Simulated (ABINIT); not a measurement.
# Quasiparticle gap of SnSe2 (P-3m1) in ABINIT

Aim: the G0W0 gap of SnSe2 (P-3m1) on PBE with spin-orbit coupling, step by step.

Calculated with ABINIT 10.8.3; PBE and many-body steps on it, plane waves.

**What was measured.**

- Gap 1.21 ± 0.04 eV: quasiparticle gap from STS band edges on large flat area; scanning tunneling spectroscopy, log dI/dV edge fit; 77.6 K; bulk crystal (n-type SnSe2 region of partially converted crystal) (“Lateral heterostructures formed by thermally converting n-type SnSe2 to p-type SnSe”, 2018, arxiv:1804.01202).

- Gap 1 eV: indirect gap from optical absorption (approximate); optical absorption; bulk crystal (quoted in “Lateral heterostructures formed by thermally converting n-type SnSe2 to p-type SnSe”, 2018, arxiv:1804.01202).

- Gap 1.207 eV: direct band-edge excitonic transition; piezoreflectance; 300 K; bulk crystal (CVT-grown single crystal) (“Temperature Dependent Excitonic Transition Energy and Enhanced Electron-Phonon Coupling in Layered Ternary SnS2-xSex Semiconductors with Fully Tunable Stoichiometry”, 2021, pmc:8069899).

## (1) Starting point

It takes space group P-3m1 (No. 164, trigonal). Conventional cell: a = 3.811 Å, b = 3.811 Å, c = 6.136 Å, α = 90.00°, β = 90.00°, γ = 120.00°. Sn has 6 Se at 2.68 Å nearest. Nearest to Se lie 3 Sn at 2.68 Å. Farther neighbours and most contacts between anions are not listed.

The cell and positions come from the Crystallography Open Database and are kept as given unless a step says otherwise.

## (2) Ground state

This step: ABINIT 10.8.3; DFT, PBE with spin-orbit coupling, plane waves, norm-conserving pseudopotentials.

The ground-state density comes first.

The input, run.abi:

```
acell 3*1.0 Angstrom
rprim 
  3.810999999987 0.000000000003 0.000000000000
  -1.905499999996 3.300422813810 0.000000000000
  0.000000000000 0.000000000000 6.136000000000
ntypat 2
znucl 50 34
natom 3
typat 1 2 2
xred 
  0.000000000000 0.000000000000 0.000000000000
  0.333333333333 0.666666666667 0.249000000000
  0.666666666667 0.333333333333 0.751000000000
pp_dirpath "pseudos"
pseudos "Sn.upf, Se.upf"
ecut 48
nspinor 2
ngkpt 6 6 4
nshiftk 1
shiftk 0 0 0
kptopt 1
chksymbreak 0
nband 80
occopt 1
tolvrs 1e-10
nstep 60
prtwf 0
optforces 0
optstress 0
indata_prefix "in"
outdata_prefix "out"
tmpdata_prefix "tmp"
```

The run is started by

```console
$ OMP_NUM_THREADS=1 mpirun -n 8 abinit run.abi > log
```

Numbers of over 12 decimals in the logs are rounded to 6 here.

Log:

```text
.Version 10.8.3 of ABINIT. v10.8.2 released Aug 2026.

 Symmetries : space group P-3 m 1 (#164); Bravais hP (primitive hexag.)
================================================================================
 Values of the parameters that define the memory need of the present run
     intxc =       0    ionmov =       0      iscf =       7    lmnmax =      17
     lnmax =      17     mgfft =      75  mpssoang =       5    mqgrid =    3617
     natom =       3  nloc_mem =       1    nspden =       1   nspinor =       2
    nsppol =       1      nsym =      12    n1xccc =    2501    ntypat =       2
    occopt =       1   xclevel =       2
-    mband =          80        mffmem =           1         mkmem =           3
       mpw =        8310          nfft =      172800          nkpt =          24
================================================================================
  Rough estimation (10% accuracy) of disk space for files :
================================================================================

--------------------------------------------------------------------------------
------------- Echo of variables that govern the present computation ------------
--------------------------------------------------------------------------------
 -outvars: echo values of preprocessed input variables --------
            acell      1.8897261259E+00  1.8897261259E+00  1.8897261259E+00 Bohr

      chksymbreak           0
             ecut      4.80000000E+01 Hartree
-          fftalg         312

              ixc     -101130
              kpt      0.00000000E+00  0.00000000E+00  0.00000000E+00
                       1.66666667E-01  0.00000000E+00  0.00000000E+00
                       3.33333333E-01  0.00000000E+00  0.00000000E+00
                       5.00000000E-01  0.00000000E+00  0.00000000E+00
                       1.66666667E-01  1.66666667E-01  0.00000000E+00
                       3.33333333E-01  1.66666667E-01  0.00000000E+00
                       3.33333333E-01  3.33333333E-01  0.00000000E+00
                       0.00000000E+00  0.00000000E+00  2.50000000E-01
                       1.66666667E-01  0.00000000E+00  2.50000000E-01
   [... 13 further rows ...]
                       3.33333333E-01  1.66666667E-01  5.00000000E-01
                       3.33333333E-01  3.33333333E-01  5.00000000E-01
         kptrlatt        6    0    0      0    6    0      0    0    4
          kptrlen      4.32104776E+01
P           mkmem           3
            natom           3
            nband          80
            ngfft          48      48      75
             nkpt          24
          nspinor           2
            nstep          60
             nsym          12
           ntypat           2
              occ      1.000000  1.000000  1.000000  1.000000  1.000000  1.000000
                       1.000000  1.000000  1.000000  1.000000  1.000000  1.000000
                       1.000000  1.000000  1.000000  1.000000  1.000000  1.000000
                       1.000000  1.000000  1.000000  1.000000  1.000000  1.000000
                       1.000000  1.000000  1.000000  1.000000  1.000000  1.000000
                       1.000000  1.000000  1.000000  1.000000  1.000000  1.000000
                       1.000000  1.000000  1.000000  1.000000  1.000000  1.000000
                       1.000000  1.000000  1.000000  1.000000  1.000000  1.000000
                       1.000000  1.000000  1.000000  1.000000  1.000000  1.000000
                       1.000000  1.000000  1.000000  1.000000  1.000000  1.000000
                       1.000000  1.000000  1.000000  1.000000  1.000000  1.000000
                       1.000000  1.000000  1.000000  1.000000  0.000000  0.000000
                       0.000000  0.000000  0.000000  0.000000  0.000000  0.000000
                       0.000000  0.000000
        optforces           0
        optstress           0
            prtwf           0
            rprim      3.8110000000E+00  3.0000000000E-12  0.0000000000E+00
[...]
spgroup         164

           tolvrs      1.00000000E-10

             xred      0.0000000000E+00  0.0000000000E+00  0.0000000000E+00
[...]
znucl       50.00000   34.00000

================================================================================

 chkinp: Checking input parameters for consistency.

================================================================================
== DATASET  1 ==================================================================
-   mpi_nproc: 8, omp_nthreads: 1 (-1 if OMP is not activated)

--- !DatasetInfo
iteration_state: {dtset: 1, }
dimensions: {natom: 3, nkpt: 24, mband: 80, nsppol: 1, nspinor: 2, nspden: 1, mpw: 8310, }
cutoff_energies: {ecut:  48.0, pawecutdg:  -1.0, }
electrons: {nelect:   7.00000000E+01, charge:   0.00000000E+00, occopt:   1.00000000E+00, tsmear:   1.00000000E-02, }

 Real(R)+Recip(G) space primitive vectors, cartesian coordinates (Bohr,Bohr^-1):
 R(1)=  7.2017463  0.0000000  0.0000000  G(1)=  0.1388552  0.0801681  0.0000000
 R(2)= -3.6008731  6.2368952  0.0000000  G(2)=  0.0000000  0.1603362  0.0000000
 R(3)=  0.0000000  0.0000000 11.5953595  G(3)=  0.0000000  0.0000000  0.0862414
 Unit cell volume ucvol=  5.2082339E+02 bohr^3
 Angles (23,13,12)=  9.00000000E+01  9.00000000E+01  1.20000000E+02 degrees

[...]
1    4.026533   -0.265618   -0.003545    0.000274
             2   -2.337209   -0.597339   -0.000037
  spin-orbit 1    0.545900   -0.136511    0.026545   -0.002101
  spin-orbit 2    0.062527    0.018109   -0.000638   -0.000024
 pspatm: atomic psp has been read  and splines computed

- Se Generated using ONCVPSP code by D. R. Hamann
- 34.00000  24.00000  180506                  znucl, zion, pspdat
12 -101130 2 -1 1214                          pspcod,pspxc,lmax,lloc,mmax
     nproj     2     2     2     0
     spin-orbit psp
        nprojso     4     3     0
  pspatm : epsatm=   25.40007005
         --- l  ekb(1:nproj) -->
[...]
spin-orbit 1    0.229742    0.110085   -0.000668   -0.000080
  spin-orbit 2    0.019957    0.015212   -0.000061
 pspatm: atomic psp has been read  and splines computed

   5.46864591E+03                                ecore*ucvol(ha*bohr**3)
--------------------------------------------------------------------------------

_setup2: Arith. and geom. avg. npw (full set) are    8271.965    8271.953

================================================================================

--- !BeginCycle
iteration_state: {dtset: 1, }
solver: {iscf: 7, nstep: 60, nline: 4, wfoptalg: 0, }
tolerances: {tolvrs: 1.00E-10, }

     iter   Etot(hartree)      deltaE(h)  residm     vres2
 ETOT  1  -893.78474636050    -8.938E+02 1.131E+00 3.739E+02
 ETOT  2  -897.99481936527    -4.210E+00 2.530E-02 1.577E+02
 ETOT  3  -898.00528194193    -1.046E-02 5.475E-03 5.614E+01
 ETOT  4  -898.00715220032    -1.870E-03 2.322E-03 1.269E+01
 ETOT  5  -898.00812937763    -9.772E-04 9.547E-04 1.176E+00
 ETOT  6  -898.00819086517    -6.149E-05 3.560E-04 1.280E-02
 ETOT  7  -898.00819196516    -1.100E-06 7.149E-04 7.646E-04
 ETOT  8  -898.00819197823    -1.307E-08 2.858E-04 5.785E-04
 ETOT  9  -898.00819200920    -3.097E-08 4.904E-04 2.295E-06
 ETOT 10  -898.00819200928    -8.254E-11 1.482E-04 3.025E-07
 ETOT 11  -898.00819200924     3.683E-11 2.316E-04 1.440E-08
 ETOT 12  -898.00819200933    -8.458E-11 5.674E-05 2.139E-10
 ETOT 13  -898.00819200936    -2.706E-11 8.753E-05 2.052E-11

 At SCF step   13       vres2   =  2.05E-11 < tolvrs=  1.00E-10 =>converged.

--- !ResultsGS
iteration_state: {dtset: 1, }
comment   : Summary of ground state results
lattice_vectors:
- [  7.2017463,   0.0000000,   0.0000000, ]
- [ -3.6008731,   6.2368952,   0.0000000, ]
- [  0.0000000,   0.0000000,  11.5953595, ]
lattice_lengths: [   7.20175,    7.20175,   11.59536, ]
lattice_angles: [ 90.000,  90.000, 120.000, ] # degrees, (23, 13, 12)
lattice_volume:   5.2082339E+02
convergence: {deltae: -2.706E-11, res2:  2.052E-11, residm:  8.753E-05, diffor:  0.000E+00, }
etotal    :  -8.98008192E+02
entropy   :   0.00000000E+00
fermie    :   2.09413201E-01
cartesian_stress_tensor: null
pressure_GPa: null
xred      :
- [  0.0000E+00,   0.0000E+00,   0.0000E+00, Sn]
- [  3.3333E-01,   6.6667E-01,   2.4900E-01, Se]
- [  6.6667E-01,   3.3333E-01,   7.5100E-01, Se]
cartesian_forces: null
force_length_stats: {min: null, max: null, mean: null, }

 Integrated electronic density in atomic spheres:
 ------------------------------------------------
 Atom  Sphere_radius  Integrated_density
[...]
2        2.00000         21.25008697
    3        2.00000         21.25008697
================================================================================

 ----iterations are completed or convergence reached----

 Mean square residual over all n,k,spin=   61.059E-09; max=  87.526E-06
 reduced coordinates (array xred) for    3 atoms
       0.000000000000      0.000000000000      0.000000000000
       0.333333333333      0.666666666667      0.249000000000
       0.666666666667      0.333333333333      0.751000000000
 rms dE/dt=  0.0000E+00; max dE/dt=  0.0000E+00; dE/dt below (all hartree)
    1       0.000000000000      0.000000000000      0.000000000000
    2       0.000000000000      0.000000000000      0.000000000000
    3       0.000000000000      0.000000000000      0.000000000000

 cartesian coordinates (angstrom) at end:
    1      0.000000     0.000000     0.000000
    2     -1.67e-12     2.200282     1.527864
    3      1.905500     1.100141     4.608136
 length scales=  1.889726125908  1.889726125908  1.889726125908 bohr
              =  1.000000000000  1.000000000000  1.000000000000 angstroms
 prteigrs : about to open file out_EIG
 Fermi (or HOMO) energy (hartree) =   0.20941   Average Vxc (hartree)=  -0.36805
 Eigenvalues (hartree) for nkpt=  24  k points:
 kpt#   1, nband= 80, wtk=  0.00694, kpt=  0.0000  0.0000  0.0000 (reduced coord)
  -7.40236   -7.40236   -7.40236   -7.40236   -5.32495   -5.32495   -5.32495   -5.32495
  -5.10976   -5.10976   -5.10976   -5.10976   -5.10859   -5.10859   -5.10859   -5.10859
  -4.53918   -4.53918   -3.10802   -3.10802   -2.83013   -2.83013   -2.83006   -2.83006
  -1.53224   -1.53224   -1.53223   -1.53223   -1.53074   -1.53074   -1.53073   -1.53073
  -1.49971   -1.49971   -1.49970   -1.49970   -1.49843   -1.49843   -1.49841   -1.49841
  -1.49778   -1.49778   -1.49777   -1.49777   -0.59601   -0.59601   -0.59533   -0.59533
  -0.55852   -0.55852   -0.55744   -0.55744   -0.55706   -0.55706   -0.30684   -0.30684
  -0.24161   -0.24161   -0.01542   -0.01542    0.17311    0.17311    0.18782    0.18782
   0.18832    0.18832    0.19782    0.19782    0.20941    0.20941    0.24823    0.24823
   0.31488    0.31488    0.37076    0.37076    0.38604    0.38604    0.50673    0.50673
 prteigrs : prtvol=0 or 1, do not print more k-points.

--- !EnergyTerms
iteration_state     : {dtset: 1, }
comment             : Components of total free energy in Hartree
kinetic             :  3.69602953444691E+02
hartree             :  3.69111146248831E+02
xc                  : -8.47567488878298E+01
Ewald energy        : -3.93006523174324E+02
psp_core            :  1.05000005437757E+01
local_psp           : -9.90298899345996E+02
non_local_psp       : -1.79160120838503E+02
total_energy        : -8.98008192009355E+02
total_energy_eV     : -2.44360477648216E+04
band_energy         : -1.54100880042593E+02

== END DATASET(S) ==============================================================
================================================================================

 -outvars: echo values of variables after computation  --------
           etotal     -8.9800819201E+02
            nband          80
             nkpt          24
          spgroup         164
 [... the other variables as echoed above ...]

 Calculation completed.
```

Run time: 5.7 min. Hardware: 8 MPI ranks of Intel Xeon 6975P-C (Granite Rapids), shared host; peak memory 1.5 GiB; 46 min of CPU time.

Numbers from this step:

| Quantity | Value |
| --- | --- |
| total energy | -24436.0478 eV |
| gap | 0.7744 eV |
| k of the valence top | 0, 0, 0 |
| k of the conduction bottom | 0.5, 0, 0.25 |
| least direct gap | 1.056 eV |

The gap is indirect, with the least direct gap 0.28 eV higher.

(Continued in part 2 of 3.)

[Paths, hosts, dates, memory and timing lines, banners, echoed tables and standing remarks are left out of the program output.]

[Logs are printed without paths, hosts, clocks, repeated set-up lines and the standing remarks that a program may print on its own settings, such as how far it seeks lower states.]

[Runs of the session that timed out or met a known fault of the program may be left out.]

[Hosts, paths, dates, database ids (printed as entryN), source tags and the programs' standing remarks are cut or masked in the printed files.]

[G0W0 gaps are taken among the corrected bands and points alone; a level outside them can change the order at an edge.]

[Where the unnamed code stands beside ABINIT at settings called matched, ABINIT's density can come from a denser mesh and the files from another edition; pairs whose starting gaps differed by over 0.03 eV were left out, so agreement reads better than it is.]
